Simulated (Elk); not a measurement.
**AgBr: what the settings do to the optical spectrum**

Aim: to see which settings the spectrum of AgBr depends on, and what each costs. The cell comes from an older database entry, whose edges can differ from later determinations, mostly by under a per cent.

Method: DFT, PBE, all-electron APW+lo, Dirac cores, scalar-relativistic bands, independent-particle optical response without local fields, in Elk 11.2.3 (patched build).

Most raw output is cut from this account.

The database entry behind the starting cell differs from later determinations by our own check (about 0.6 % short of the room-temperature cell), so it need not match the best structure at ambient conditions.

## Step 1: Set-up

The structure is cubic, space group Fm-3m (No. 225). Conventional cell: a = 5.740 Å, b = 5.740 Å, c = 5.740 Å, α = 90.00°, β = 90.00°, γ = 90.00°. Nearest to Ag lie 6 Br at 2.87 Å. Br has 6 Ag at 2.87 Å nearest. Farther neighbours and most contacts between anions are not listed.

## Step 2: Ground state

The self-consistent density comes first; it also tells whether there is a gap, which decides the occupations and the need for a Drude term.

This step: DFT, PBE, all-electron APW+lo, Dirac cores, scalar-relativistic bands, ground state (Elk 11.2.3 (patched build)).

The input, elk.in:

```
tasks
  0
  120

xctype
  20

nempty
  14

lorbcnd
  .true.

rgkmax
  7.0

swidth
  0.0018375

maxscl
  100

epsengy
  1e-05

sppath
  './'

avec
  0.000000000000 5.423797436595 5.423797436595
  5.423797436595 0.000000000000 5.423797436595
  5.423797436595 5.423797436595 0.000000000000

atoms
  2
  'Ag.in'
  1
  0.000000000000 0.000000000000 0.000000000000   0.000 0.000 0.000
  'Br.in'
  1
  0.500000000000 0.500000000000 0.500000000000   0.000 0.000 0.000

ngridk
  10 10 10
```

On the command line:

```
$ OMP_NUM_THREADS=4 elk
```

Elapsed: 10 s, on 4 threads of Arm Neoverse V2, shared host; peak memory 0.11 GiB.

This step gave:

```
total energy           : -7924 Ha
Fermi energy           : 3.694 eV
DOS at the Fermi level : 7.39e-4 states/eV/cell
gap on the k-mesh      : 0.6355 eV
direct gap on the mesh : 2.585 eV
```

There is a gap, 0.64 eV on this mesh (points off the mesh can give less), so no carriers' term is needed.

## Step 3: Independent particles

With the density converged, the vertical transitions are summed over the zone.

This step: DFT, PBE, all-electron APW+lo, Dirac cores, scalar-relativistic bands, independent-particle optical response without local fields (Elk 11.2.3 (patched build)).

elk.in, as its differences from that of step 2:

```diff
@@ -1,4 +1,6 @@
 tasks
-  0
-  120
+  121
+
+optcomp
+  1 1
 
@@ -17,9 +19,7 @@
 swidth
-  0.0018375
+  0.0036749
 
-maxscl
-  100
-
-epsengy
-  1e-05
+wplot
+  400 100 0
+  0.0 0.80849
```

On the command line:

```
$ OMP_NUM_THREADS=4 elk
```

Elapsed: 1.8 s, on 4 threads; peak memory 0.04 GiB; 7.4 s of CPU time.

Numbers from this step:

| Quantity | Value |
| --- | --- |
| electronic dielectric constant ε∞, mean over x, y and z (by symmetry where fewer were run) | 6.329 |
| main peak of Im epsilon, first axis | 4.372 eV |

Values under the direct gap are tails of Lorentzian lines. Table of Im ε, E ∥ x by photon energy; read off at these points:

```tsv
photon energy (eV)	Im ε, E ∥ x
0.00	0
0.50	0.0218
1.00	0.0479
1.50	0.0872
2.00	0.168
2.50	0.701
3.00	2.43
3.50	4.66
4.00	9.78
4.35	13.1
4.50	10.2
4.73	11.1
5.00	6.27
5.50	4.82
5.61	5.50
6.00	3.97
6.27	5.71
6.50	3.49
7.00	3.68
7.50	5.17
8.00	4.60
8.50	4.21
9.00	3.68
9.50	3.91
10.00	3.65
10.50	3.70
11.00	3.08
11.50	2.57
12.00	2.36
12.50	1.45
13.00	1.12
13.50	0.992
14.00	0.916
14.50	1.06
15.00	1.13
15.50	1.13
16.00	1.03
16.50	1.09
17.00	0.833
17.50	0.999
18.00	1.09
18.50	0.944
19.00	0.914
19.50	0.849
20.00	0.813
20.50	0.605
21.00	0.617
21.50	0.434
```

The most distinct maxima of the Im ε, E ∥ x lie at 4.35, 6.27 and 7.87 eV, the highest at 4.35 eV. 

## Step 4: RPA with local fields

The induced potential is part of this response.

This step: DFT, PBE, all-electron APW+lo, Dirac cores, scalar-relativistic bands, RPA, optical limit (Elk 11.2.3 (patched build)).

elk.in, as its differences from that of step 3:

```diff
@@ -1,3 +1,9 @@
 tasks
-  121
+  320
+
+fxctype
+  1
+
+gmaxrf
+  2.2
```

On the command line:

```
$ OMP_NUM_THREADS=4 elk
```

The job ended after 7 min (4 threads; peak memory 0.11 GiB).

This step gave:

```
electronic dielectric constant ε∞, mean over x, y and z (by symmetry where fewer were run) : 5.888
main peak of Im epsilon, first axis                                                        : 4.379 eV
```

The runs together. Table of Im ε by photon energy; read off at these points:

```tsv
photon energy (eV)	base run	RPA with local fields
0.0	0	-
1.0	0.0479	0.0456
2.0	0.168	0.161
3.0	2.43	2.41
4.0	9.78	9.44
4.3	11.8	11.0
4.4	13.1	12.5
4.7	10.8	10.2
5.0	6.27	6.21
5.6	5.49	5.16
6.0	3.97	3.61
6.3	5.68	4.98
7.0	3.68	3.05
8.0	4.60	3.88
9.0	3.68	2.80
10.0	3.65	2.66
11.0	3.08	2.16
12.0	2.36	2.01
13.0	1.12	1.35
14.0	0.916	0.880
15.0	1.13	0.936
16.0	1.03	0.930
17.0	0.833	0.649
18.0	1.09	0.871
19.0	0.914	0.751
20.0	0.813	0.906
21.0	0.617	0.828
```

ε∞ goes from 6.33 to 5.89 and the main peak hardly moves (4.372 to 4.379 eV), at 37 times the base run's time with the bands' step included (this step alone took 7 min, against 1.8 s).

## Step 5: ALDA kernel

ALDA on top of RPA lets exchange and correlation respond too.

This step: DFT, PBE, all-electron APW+lo, Dirac cores, scalar-relativistic bands, linear-response TDDFT with the ALDA kernel, optical limit (Elk 11.2.3 (patched build)).

elk.in, as its differences from that of step 4:

```diff
@@ -4,3 +4,3 @@
 fxctype
-  1
+  3
```

On the command line:

```
$ OMP_NUM_THREADS=4 elk
```

It took 6.9 min on 4 threads; peak memory 0.1 GiB; 25 min of CPU time.

This step gave:

| Quantity | Value |
| --- | --- |
| electronic dielectric constant ε∞, mean over x, y and z (by symmetry where fewer were run) | 6.039 |
| main peak of Im epsilon, first axis | 4.375 eV |

The runs together. The Im ε by photon energy; read off at these points:

```tsv
photon energy (eV)	RPA with local fields	ALDA kernel
0.50	0.0207	0.0215
1.00	0.0456	0.0474
1.50	0.0833	0.0868
2.00	0.161	0.169
2.50	0.684	0.723
3.00	2.41	2.54
3.50	4.60	4.90
4.00	9.44	9.81
4.40	12.5	12.7
4.50	9.89	9.98
4.73	10.5	10.6
5.00	6.21	6.15
5.50	4.60	4.62
6.00	3.61	3.63
6.33	4.95	5.04
6.50	3.17	3.24
7.00	3.05	3.14
7.50	4.30	4.42
7.87	4.52	4.66
8.00	3.88	3.97
8.50	3.29	3.44
9.00	2.80	3.03
9.50	2.91	3.26
10.00	2.66	3.05
10.50	3.13	3.27
11.00	2.16	2.33
11.50	2.16	2.23
12.00	2.01	2.10
12.50	1.75	1.65
13.00	1.35	1.29
13.50	0.944	0.940
14.00	0.880	0.888
14.50	0.916	0.946
15.00	0.936	0.968
15.50	0.885	0.943
16.00	0.930	0.950
16.50	0.780	0.840
17.00	0.649	0.683
17.50	0.683	0.744
18.00	0.871	0.915
18.50	0.611	0.693
19.00	0.751	0.838
19.50	0.757	0.866
20.00	0.906	0.888
20.50	0.693	0.683
21.00	0.828	0.759
21.50	0.544	0.527
```

Against “RPA with local fields”: ε∞ goes from 5.89 to 6.04 and the main peak stays at 4.38 eV, at about the same cost with the bands' step included (this step alone took 6.9 min, against 7 min).

## Step 6: Cost and result

Times include the step that made the bands; memory is that of the last step alone.

Times are for 4 threads of Arm Neoverse V2, shared host. The series side by side:

```tsv
no.	run	electronic dielectric constant ε∞, mean over x, y and z (by symmetry where fewer were run)	main peak of Im epsilon, first axis (eV)	time	memory (GiB)
1	independent particles	6.329	4.372	12 s	0.04
2	RPA with local fields	5.888	4.379	7.2 min	0.11
3	ALDA kernel	6.039	4.375	7 min	0.1
```

## Step 7: Results

```yaml
electronic_dielectric_constant_eps_infinity_mean_over_x_y_and_z_by_symmetry_where_fewer_were_run_independent_particles: 6.33
main_peak_of_im_epsilon_first_axis: 4.37 eV
```

In words: ε∞ moves most in “RPA with local fields” (-7 %) and “ALDA kernel, local fields included” (-5 %). On the mesh the gap is 0.64 eV and the least direct gap 2.58 eV, so on this mesh the band edges lie at different points. Across the runs of step 6 the electronic dielectric constant ε∞, mean over x, y and z (by symmetry where fewer were run) runs from 5.89 (RPA with local fields) to 6.33 (independent particles), while the wall time spans a factor of 37. In the base spectrum excitons and phonon-assisted transitions are missing, and so are local fields; PBE gaps are as a rule too small, which pulls the onset down and ε∞ up. The sum runs over mesh points, so small or evenly spaced maxima can still be ripples of the mesh.

[Machine, clock and banner lines and Python warnings are left out of the logs.]

[Logs are printed without paths, hosts, clocks, repeated set-up lines and the standing remarks that a program may print on its own settings, such as how far it seeks lower states.]

[Hosts, paths, dates, database ids (printed as entryN), source tags and the programs' standing remarks are cut or masked in the printed files.]
